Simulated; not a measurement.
# An extra electron or hole in a frame of liquid methanol from 298 K (180 atoms)

Does an extra electron or hole in a frame of liquid methanol from 298 K (180 atoms) stay spread out, or do the atoms trap it?

Method: Kohn-Sham DFT, PBE+D3(BJ), PAW (set soft_2), plane waves.

### 1. The starting structure

The cell holds 180 atoms: 30 C, 30 O and 120 H. Cell: a = 12.637 Å, b = 12.637 Å, c = 12.637 Å, α = 90.0°, β = 90.0°, γ = 90.0°. 30 methanol placed at random, at 0.791 g/cm³; overlaps pushed apart, then 10 ps at 398 K with MMFF94 bonds, angles, torsions, charges and radii (Halgren, J. Comput. Chem. 17, 490 (1996)) in harmonic and 12-6 forms. Snapshot after 20 ps at 298 K and fixed volume. The starting density is a measured one.

Limits known from the start: The network of contacts between molecules at the start is that of the classical potential that made the cell, and needn't be the one that DFT or experiment would give. Sampling is at Γ alone, for a cell whose shortest periodic width is 13 Å. The liquid is relaxed first, so the results are those of a frozen frame at zero temperature.

### 2. Single point at the start

The forces at the start show how far the geometry lies from a minimum of this functional.

input.yaml reads:

```yaml
crystal:
  lattice:
    - [12.63682, 0.0, 0.0]
    - [0.0, 12.63682, 0.0]
    - [0.0, 0.0, 12.63682]
  atoms:
    - { symbol: C, position: [0.66559, 0.31068, 0.23987] }
    - { symbol: O, position: [0.67772, 0.39338, 0.31082] }
    - { symbol: H, position: [0.7244, 0.3119, 0.1739] }
    - { symbol: H, position: [0.67852, 0.24426, 0.28982] }
    - { symbol: H, position: [0.58755, 0.31175, 0.19872] }
    - { symbol: H, position: [0.62944, 0.45034, 0.28439] }
    - { symbol: C, position: [0.37186, 0.32157, 0.22998] }
    - { symbol: O, position: [0.26724, 0.28299, 0.24277] }
    - { symbol: H, position: [0.39994, 0.2859, 0.15844] }
    - { symbol: H, position: [0.36448, 0.4059, 0.21636] }
    - { symbol: H, position: [0.40874, 0.29755, 0.30214] }
    - { symbol: H, position: [0.24412, 0.31406, 0.30781] }
    - { symbol: C, position: [0.86398, 0.1133, 0.50361] }
    - { symbol: O, position: [0.82994, 0.0652, 0.4098] }
    - { symbol: H, position: [0.95307, 0.10494, 0.50618] }
    - { symbol: H, position: [0.836, 0.1933, 0.50796] }
    - { symbol: H, position: [0.83284, 0.0695, 0.56895] }
    - { symbol: H, position: [0.88436, 0.08049, 0.35728] }
    - { symbol: C, position: [0.7827, 0.54259, 0.86772] }
    - { symbol: O, position: [0.69435, 0.60781, 0.85301] }
    - { symbol: H, position: [0.81366, 0.51364, 0.79182] }
    - { symbol: H, position: [0.83843, 0.59197, 0.90906] }
    - { symbol: H, position: [0.75415, 0.47326, 0.90923] }
    - { symbol: H, position: [0.7047, 0.6346, 0.78179] }
    - { symbol: C, position: [0.16957, 0.94243, 0.35195] }
    - { symbol: O, position: [0.16266, 0.05206, 0.3536] }
    - { symbol: H, position: [0.10353, 0.90624, 0.30813] }
    - { symbol: H, position: [0.24585, 0.91056, 0.31666] }
    - { symbol: H, position: [0.17424, 0.91106, 0.43626] }
    - { symbol: H, position: [0.23449, 0.07711, 0.33406] }
    - { symbol: C, position: [0.3863, 0.60438, 0.41034] }
    - { symbol: O, position: [0.30069, 0.59653, 0.47838] }
    [... 142 atom lines left out ...]
    - { symbol: C, position: [0.89487, 0.76616, 0.09512] }
    - { symbol: O, position: [0.99599, 0.73628, 0.04977] }
    - { symbol: H, position: [0.9014, 0.81696, 0.16028] }
    - { symbol: H, position: [0.84064, 0.80055, 0.03679] }
    - { symbol: H, position: [0.85454, 0.69528, 0.13426] }
    - { symbol: H, position: [0.02367, 0.8033, 0.02474] }
kpoints:
  mp_grid: { grid: [1, 1, 1] }
hamiltonian:
  xc: pbe
  dispersion: d3bj
scf:
  occupations: { method: fermi_dirac, width: 0.025 }
output:
  forces: true
```

Launch:

```console
dft run input.yaml --threads 4 --pin off --max-ram 8192MiB --backend cpu --events-out ev --progress --plain --runs-dir out
```

Numbers of over 12 decimals in the logs are rounded to 6 here.

Log:

```text
[...]
Pseudopotentials: kind: paw
Pseudopotential: C, paw, valence charge 4, recommended cutoff 420 eV (normal), C.paw
Pseudopotential: O, paw, valence charge 6, recommended cutoff 420 eV (normal), O.paw
Pseudopotential: H, paw, valence charge 1, recommended cutoff 420 eV (normal), H.paw
[... 5 lines on functional and potentials left out ...]
Crystal: 180 atoms, lattice volume = 2017.964 Å³
Basis set: ecut = 420 eV, 39223 PW (Γ), exchange–correlation on 180×180×180 points (8 copies of the dense FFT grid, shifted against one another)
Bands: 390, of which v1, the nominal top of the filled ones, is band 210 counted from 1 (209 counted from 0)
Symmetry: 1 space group operations
Space group: P1 (ITA 1), of the structure as read, at distance tolerance 1.3e-4 Å
k-points: 1
[... 7 lines on functional and potentials left out ...]
Initial density: superposition of atomic densities (neutral atoms: chi_scale 0, normalization atom), corrected by the library's trained network
Initial wavefunctions: pseudopotential atomic-orbital guess
[...]
SCF iter   1: F=—  HF=-26464.170502 eV  |F-HF|=—  |Δ(HF+E_count)|=         —  Δρ=4.35e-3  dr2=5.43e-1  ethr=1.77e-3  ⟨swp⟩=6.0  Hψ=1840  notcnv=0  defer=55
preconditioner: auto → Resta (q_TF=auto, 2.100 Å⁻¹)  ε∞=2.2  [insulator: Δε(μ)=4.457 eV  Ē_g=14.392 eV  σ=0.025 eV  W_gap=1.00  n_scr=304 (ndim 8)  ℏωp=15.7 eV  f_vac=0.311  D(μ)=0.00/eV (n_scr^D=0)  ε∞_Penn≈2.2]
SCF iter   2: F=—  HF=-26464.033828 eV  |F-HF|=—  |Δ(HF+E_count)|=   1.37e-1  Δρ=2.22e-3  dr2=1.22e-1  ethr=1.29e-4  ⟨swp⟩=2.0  Hψ=517  notcnv=0  defer=173
SCF iter   3: F=—  HF=-26464.017470 eV  |F-HF|=—  |Δ(HF+E_count)|=   1.64e-2  Δρ=9.92e-4  dr2=3.37e-2  ethr=2.92e-5  ⟨swp⟩=3.0  Hψ=415  notcnv=0  defer=26
automatic band count: iteration 3 solves 243 bands in place of 390: the levels show a gap, and the empty bands left out lie too high to hold charge; the band table lists the bands solved (type scf.n_extra_bands for more)
SCF iter   4: F=—  HF=-26464.011669 eV  |F-HF|=—  |Δ(HF+E_count)|=   5.80e-3  Δρ=3.24e-4  dr2=3.09e-3  ethr=8.02e-6  ⟨swp⟩=2.0  Hψ=413  notcnv=0  defer=26
SCF iter   5: F=—  HF=-26464.011090 eV  |F-HF|=—  |Δ(HF+E_count)|=   5.79e-4  Δρ=1.52e-4  dr2=4.67e-4  ethr=7.36e-7  ⟨swp⟩=3.0  Hψ=478  notcnv=0  defer=25
SCF iter   6: F=—  HF=-26464.010972 eV  |F-HF|=—  |Δ(HF+E_count)|=   1.18e-4  Δρ=5.85e-5  dr2=5.56e-5  ethr=1.11e-7  ⟨swp⟩=2.0  Hψ=431  notcnv=0  defer=25
SCF iter   7: F=—  HF=-26464.011208 eV  |F-HF|=—  |Δ(HF+E_count)|=   2.36e-4  Δρ=1.92e-5  dr2=6.85e-6  ethr=1.32e-8  ⟨swp⟩=2.0  Hψ=426  notcnv=0  defer=25
SCF iter   8: F=—  HF=-26464.011207 eV  |F-HF|=—  |Δ(HF+E_count)|=   8.86e-7  Δρ=4.05e-6  dr2=4.84e-7  ethr=1.63e-9  ⟨swp⟩=2.0  Hψ=415  notcnv=0  defer=25
SCF iter   9: F=-26464.011207 eV  HF=-26464.011207 eV  |F-HF|=5.95e-8  |Δ(HF+E_count)|=   4.17e-8  Δρ=2.08e-6  dr2=8.64e-8  ethr=2.38e-11  ⟨swp⟩=5.0  Hψ=848  notcnv=0
SCF 1 converged in 9 iterations: F = -26464.011207 eV  dr2 = 8.64e-8
[...]
SCF converged after 9 iterations
Free energy (F): -26464.011207 eV
Harris-Foulkes:  -26464.011207 eV  (|F-HF|=5.95e-8)
Internal energy: -26464.011207 eV  (E = F + TS)
E sigma→0 (E₀):  -26464.011207 eV
Fermi energy:    0.394107 eV
--- Per-component energies (eV) ---
[...]
Σ components = -26464.011207   (vs F -26464.011207, Δ=0.00e0)
--- Forces (eV/Å), atoms counted from 1 ---
  atom   1  C      0.01113312    -0.35756850    -1.59590493
  atom   2  O     -0.91054736     2.66398133     0.28032689
  atom   3  H      0.03838492    -0.01753123     0.36183923
  atom   4  H     -0.07214994    -1.61912823    -0.03911705
[...]
atom 180  H      0.72867115     0.18747920    -0.88603407
  max |Σ_I F_I| component: 1.76e-4 eV/Å
```

The job ended after 15 s (4 threads of Arm Neoverse V1, shared host; peak memory 2.5 GiB; 59 s of CPU time).

The r.m.s. force at the start is 0.82 eV/Å.

### 3. Relaxation

With the cell held, the atoms are moved downhill towards a nearby minimum.

input.yaml reads:

```yaml
crystal:
  lattice:
    - [12.63682, 0.0, 0.0]
    - [0.0, 12.63682, 0.0]
    - [0.0, 0.0, 12.63682]
  atoms:
    [... the 180 atom lines of step 2 ...]
kpoints:
  mp_grid: { grid: [1, 1, 1] }
hamiltonian:
  xc: pbe
  dispersion: d3bj
scf:
  occupations: { method: fermi_dirac, width: 0.025 }
output:
  forces: true
relax:
  f_tol: 0.06
  max_steps: 150
```

Log:

```text
[...]
Crystal: 180 atoms, lattice volume = 2017.964 Å³
Basis set: ecut = 420 eV, 39223 PW (Γ), exchange–correlation on 180×180×180 points (8 copies of the dense FFT grid, shifted against one another)
Bands: 390, of which v1, the nominal top of the filled ones, is band 210 counted from 1 (209 counted from 0)
Symmetry: 1 space group operations
[...]
k-points: 1
[...]
SCF iter   1: F=—  HF=-26464.170502 eV  |F-HF|=—  |Δ(HF+E_count)|=         —  Δρ=4.35e-3  dr2=5.43e-1  ethr=1.77e-3  ⟨swp⟩=6.0  Hψ=1840  notcnv=0  defer=55
[...]
SCF iter   6: F=—  HF=-26464.011220 eV  |F-HF|=—  |Δ(HF+E_count)|=   1.15e-4  Δρ=6.30e-5  dr2=6.38e-5  ethr=1.15e-7  ⟨swp⟩=2.0  Hψ=431  notcnv=0  defer=172
SCF iter   7: F=-26464.011205 eV  HF=-26464.011208 eV  |F-HF|=2.29e-6  |Δ(HF+E_count)|=   1.26e-5  Δρ=1.78e-5  dr2=6.23e-6  ethr=1.52e-8  ⟨swp⟩=4.0  Hψ=913  notcnv=0
SCF 1 converged in 7 iterations: F = -26464.011205 eV  dr2 = 6.23e-6
[...]
relax step   1: F+E_penalty+E_count = -26464.01120523 eV  Δ(F+E_penalty+E_count) = +0.000e0 eV  max|allowed force component| = 4.266e0 eV/Å  Δτ_max = 0.0000 Å  (7 SCF iters, dr2 threshold 9.00e-5 eV, accepted)
[...]
relax step   2: F+E_penalty+E_count = -26470.04669558 eV  Δ(F+E_penalty+E_count) = -6.035e0 eV  max|allowed force component| = 1.324e0 eV/Å  Δτ_max = 0.1944 Å  (7 SCF iters, dr2 threshold 1.00e-4 eV, accepted)
[...]
relax step   3: F+E_penalty+E_count = -26471.27944600 eV  Δ(F+E_penalty+E_count) = -1.233e0 eV  max|allowed force component| = 6.238e-1 eV/Å  Δτ_max = 0.1947 Å  (6 SCF iters, dr2 threshold 1.00e-4 eV, accepted)
relax step   4: F+E_penalty+E_count = -26471.88645137 eV  Δ(F+E_penalty+E_count) = -6.070e-1 eV  max|allowed force component| = 2.167e-1 eV/Å  Δτ_max = 0.1906 Å  (7 SCF iters, dr2 threshold 3.75e-5 eV, accepted)
relax step   5: F+E_penalty+E_count = -26472.29846263 eV  Δ(F+E_penalty+E_count) = -4.120e-1 eV  max|allowed force component| = 1.968e-1 eV/Å  Δτ_max = 0.2000 Å  (8 SCF iters, dr2 threshold 5.67e-6 eV, accepted)
relax step   6: F+E_penalty+E_count = -26472.55807768 eV  Δ(F+E_penalty+E_count) = -2.596e-1 eV  max|allowed force component| = 2.331e-1 eV/Å  Δτ_max = 0.1995 Å  (8 SCF iters, dr2 threshold 4.68e-6 eV, accepted)
relax step   7: F+E_penalty+E_count = -26472.72407282 eV  Δ(F+E_penalty+E_count) = -1.660e-1 eV  max|allowed force component| = 2.357e-1 eV/Å  Δτ_max = 0.1999 Å  (6 SCF iters, dr2 threshold 4.48e-5 eV, accepted)
relax step   8: F+E_penalty+E_count = -26472.85046071 eV  Δ(F+E_penalty+E_count) = -1.264e-1 eV  max|allowed force component| = 3.099e-1 eV/Å  Δτ_max = 0.1951 Å  (6 SCF iters, dr2 threshold 5.56e-5 eV, accepted)
relax step   9: F+E_penalty+E_count = -26472.93616319 eV  Δ(F+E_penalty+E_count) = -8.570e-2 eV  max|allowed force component| = 3.879e-1 eV/Å  Δτ_max = 0.1950 Å  (6 SCF iters, dr2 threshold 9.61e-5 eV, accepted)
relax step  10: F+E_penalty+E_count = -26472.99847523 eV  Δ(F+E_penalty+E_count) = -6.231e-2 eV  max|allowed force component| = 4.723e-1 eV/Å  Δτ_max = 0.1954 Å  (6 SCF iters, dr2 threshold 1.00e-4 eV, accepted)
relax step  11: F+E_penalty+E_count = -26473.06419995 eV  Δ(F+E_penalty+E_count) = -6.572e-2 eV  max|allowed force component| = 4.858e-1 eV/Å  Δτ_max = 0.1794 Å  (6 SCF iters, dr2 threshold 1.00e-4 eV, accepted)
relax step  12: F+E_penalty+E_count = -26473.12034366 eV  Δ(F+E_penalty+E_count) = -5.614e-2 eV  max|allowed force component| = 3.950e-1 eV/Å  Δτ_max = 0.1622 Å  (6 SCF iters, dr2 threshold 1.00e-4 eV, accepted)
relax step  13: F+E_penalty+E_count = -26473.17139307 eV  Δ(F+E_penalty+E_count) = -5.105e-2 eV  max|allowed force component| = 3.263e-1 eV/Å  Δτ_max = 0.1963 Å  (6 SCF iters, dr2 threshold 1.00e-4 eV, accepted)
relax step  14: F+E_penalty+E_count = -26473.20698056 eV  Δ(F+E_penalty+E_count) = -3.559e-2 eV  max|allowed force component| = 1.865e-1 eV/Å  Δτ_max = 0.1344 Å  (6 SCF iters, dr2 threshold 7.04e-5 eV, accepted)
relax step  15: F+E_penalty+E_count = -26473.23620008 eV  Δ(F+E_penalty+E_count) = -2.922e-2 eV  max|allowed force component| = 2.008e-1 eV/Å  Δτ_max = 0.1415 Å  (7 SCF iters, dr2 threshold 1.14e-5 eV, accepted)
relax step  16: F+E_penalty+E_count = -26473.25386937 eV  Δ(F+E_penalty+E_count) = -1.767e-2 eV  max|allowed force component| = 3.292e-1 eV/Å  Δτ_max = 0.1278 Å  (6 SCF iters, dr2 threshold 1.32e-5 eV, accepted)
relax step  17: F+E_penalty+E_count = -26473.27213065 eV  Δ(F+E_penalty+E_count) = -1.826e-2 eV  max|allowed force component| = 3.196e-1 eV/Å  Δτ_max = 0.0891 Å  (5 SCF iters, dr2 threshold 1.00e-4 eV, accepted)
relax step  18: F+E_penalty+E_count = -26473.29479622 eV  Δ(F+E_penalty+E_count) = -2.267e-2 eV  max|allowed force component| = 3.393e-1 eV/Å  Δτ_max = 0.1258 Å  (6 SCF iters, dr2 threshold 9.63e-5 eV, accepted)
relax step  19: F+E_penalty+E_count = -26473.30840850 eV  Δ(F+E_penalty+E_count) = -1.361e-2 eV  max|allowed force component| = 3.035e-1 eV/Å  Δτ_max = 0.1361 Å  (6 SCF iters, dr2 threshold 1.00e-4 eV, accepted)
relax step  20: F+E_penalty+E_count = -26473.32140115 eV  Δ(F+E_penalty+E_count) = -1.299e-2 eV  max|allowed force component| = 2.247e-1 eV/Å  Δτ_max = 0.0716 Å  (5 SCF iters, dr2 threshold 7.38e-5 eV, accepted)
relax step  21: F+E_penalty+E_count = -26473.33739183 eV  Δ(F+E_penalty+E_count) = -1.599e-2 eV  max|allowed force component| = 1.190e-1 eV/Å  Δτ_max = 0.1160 Å  (6 SCF iters, dr2 threshold 2.77e-5 eV, accepted)
relax step  22: F+E_penalty+E_count = -26473.34614902 eV  Δ(F+E_penalty+E_count) = -8.757e-3 eV  max|allowed force component| = 2.507e-1 eV/Å  Δτ_max = 0.1485 Å  (7 SCF iters, dr2 threshold 3.98e-6 eV, accepted)
relax step  23: F+E_penalty+E_count = -26473.35412737 eV  Δ(F+E_penalty+E_count) = -7.978e-3 eV  max|allowed force component| = 1.458e-1 eV/Å  Δτ_max = 0.0519 Å  (5 SCF iters, dr2 threshold 1.76e-5 eV, accepted)
relax step  24: F+E_penalty+E_count = -26473.36109674 eV  Δ(F+E_penalty+E_count) = -6.969e-3 eV  max|allowed force component| = 4.815e-2 eV/Å  Δτ_max = 0.0827 Å  (6 SCF iters, dr2 threshold 7.18e-6 eV, accepted)
relax step  25: F+E_penalty+E_count = -26473.36109832 eV  Δ(F+E_penalty+E_count) = -1.584e-6 eV  max|allowed force component| = 4.843e-2 eV/Å  Δτ_max = 0.0000 Å  (4 SCF iters, accepted)
relax step  26: F+E_penalty+E_count = -26473.36838560 eV  Δ(F+E_penalty+E_count) = -7.287e-3 eV  max|allowed force component| = 2.059e-1 eV/Å  Δτ_max = 0.1913 Å  (9 SCF iters, accepted)
relax step  27: F+E_penalty+E_count = -26473.37358699 eV  Δ(F+E_penalty+E_count) = -5.201e-3 eV  max|allowed force component| = 1.573e-1 eV/Å  Δτ_max = 0.0613 Å  (5 SCF iters, dr2 threshold 4.24e-5 eV, accepted)
relax step  28: F+E_penalty+E_count = -26473.38210574 eV  Δ(F+E_penalty+E_count) = -8.519e-3 eV  max|allowed force component| = 5.828e-2 eV/Å  Δτ_max = 0.0969 Å  (6 SCF iters, dr2 threshold 1.44e-5 eV, accepted)
relax step  29: F+E_penalty+E_count = -26473.38210746 eV  Δ(F+E_penalty+E_count) = -1.720e-6 eV  max|allowed force component| = 5.848e-2 eV/Å  Δτ_max = 0.0000 Å  (4 SCF iters, accepted)
relax step  30: F+E_penalty+E_count = -26473.38864671 eV  Δ(F+E_penalty+E_count) = -6.539e-3 eV  max|allowed force component| = 2.588e-1 eV/Å  Δτ_max = 0.1969 Å  (9 SCF iters, accepted)
relax step  31: F+E_penalty+E_count = -26473.39625941 eV  Δ(F+E_penalty+E_count) = -7.613e-3 eV  max|allowed force component| = 1.617e-1 eV/Å  Δτ_max = 0.0473 Å  (5 SCF iters, dr2 threshold 6.70e-5 eV, accepted)
relax step  32: F+E_penalty+E_count = -26473.40698299 eV  Δ(F+E_penalty+E_count) = -1.072e-2 eV  max|allowed force component| = 1.531e-1 eV/Å  Δτ_max = 0.1454 Å  (6 SCF iters, dr2 threshold 1.02e-5 eV, accepted)
relax step  33: F+E_penalty+E_count = -26473.40807989 eV  Δ(F+E_penalty+E_count) = -1.097e-3 eV  max|allowed force component| = 3.796e-1 eV/Å  Δτ_max = 0.1954 Å  (7 SCF iters, dr2 threshold 9.15e-6 eV, accepted)
relax step  34: F+E_penalty+E_count = -26473.41813407 eV  Δ(F+E_penalty+E_count) = -1.005e-2 eV  max|allowed force component| = 1.645e-1 eV/Å  Δτ_max = 0.0459 Å  (5 SCF iters, dr2 threshold 1.00e-4 eV, accepted)
relax step  35: F+E_penalty+E_count = -26473.42193852 eV  Δ(F+E_penalty+E_count) = -3.804e-3 eV  max|allowed force component| = 3.989e-2 eV/Å  Δτ_max = 0.0292 Å  (6 SCF iters, dr2 threshold 5.08e-6 eV, accepted)
relax step  36: F+E_penalty+E_count = -26473.42193884 eV  Δ(F+E_penalty+E_count) = -3.203e-7 eV  max|allowed force component| = 3.992e-2 eV/Å  Δτ_max = 0.0000 Å  (3 SCF iters, accepted)
[...]
relax step  37: F+E_penalty+E_count = -26473.42927664 eV  Δ(F+E_penalty+E_count) = -7.338e-3 eV  max|allowed force component| = 5.865e-2 eV/Å  Δτ_max = 0.0947 Å  (9 SCF iters, accepted)
SCF converged after 9 iterations
Free energy (F): -26473.429277 eV
[...]
Internal energy: -26473.429277 eV  (E = F + TS)
E sigma→0 (E₀):  -26473.429277 eV
Fermi energy:    0.307164 eV
[...]
Σ components = -26473.429277   (vs F -26473.429277, Δ=0.00e0)
--- Forces (eV/Å), atoms counted from 1 ---
  atom   1  C     -0.00050837    -0.00089596    -0.00819902
  atom   2  O      0.00178162    -0.00730259    -0.00689487
  atom   3  H     -0.01506856    -0.00223682     0.02082220
  atom   4  H     -0.00781351     0.00611856    -0.01511178
[...]
atom 180  H     -0.00068709     0.00291259    -0.00250926
  max |Σ_I F_I| component: 6.49e-5 eV/Å
--- Relaxed structure (37 steps of the walk, 37 accepted, 0 SCFs on fresh bases) ---
  F+E_penalty+E_count = -26473.42927664 eV   max|allowed force component| = 5.865e-2 eV/Å
  atoms:
    - { symbol: C, position: [0.628420, 0.314658, 0.234267] }
    - { symbol: O, position: [0.619466, 0.415564, 0.284722] }
    - { symbol: H, position: [0.683975, 0.316584, 0.167009] }
    - { symbol: H, position: [0.658114, 0.258106, 0.293138] }
[...]
- { symbol: H, position: [0.045174, 0.753322, -0.028212] }
```

It took 8.2 min on 4 threads; peak memory 2.5 GiB.

The relaxation converged after 37 steps, 9.42 eV below its start, with a largest force component of 0.059 eV/Å.

(Continued in part 2 of 5.)

[Logs are printed without paths, hosts, clocks, repeated set-up lines and the standing remarks that a program may print on its own settings, such as how far it seeks lower states.]

[Hosts, paths, dates, database ids (printed as entryN), source tags and the programs' standing remarks are cut or masked in the printed files.]

[The MMFF94 radii named for the starting cell were scaled by 0.96; in molecules described by MMFF94, hydrogen bound to N, O or S took a small fixed 12-6 site in their place.]
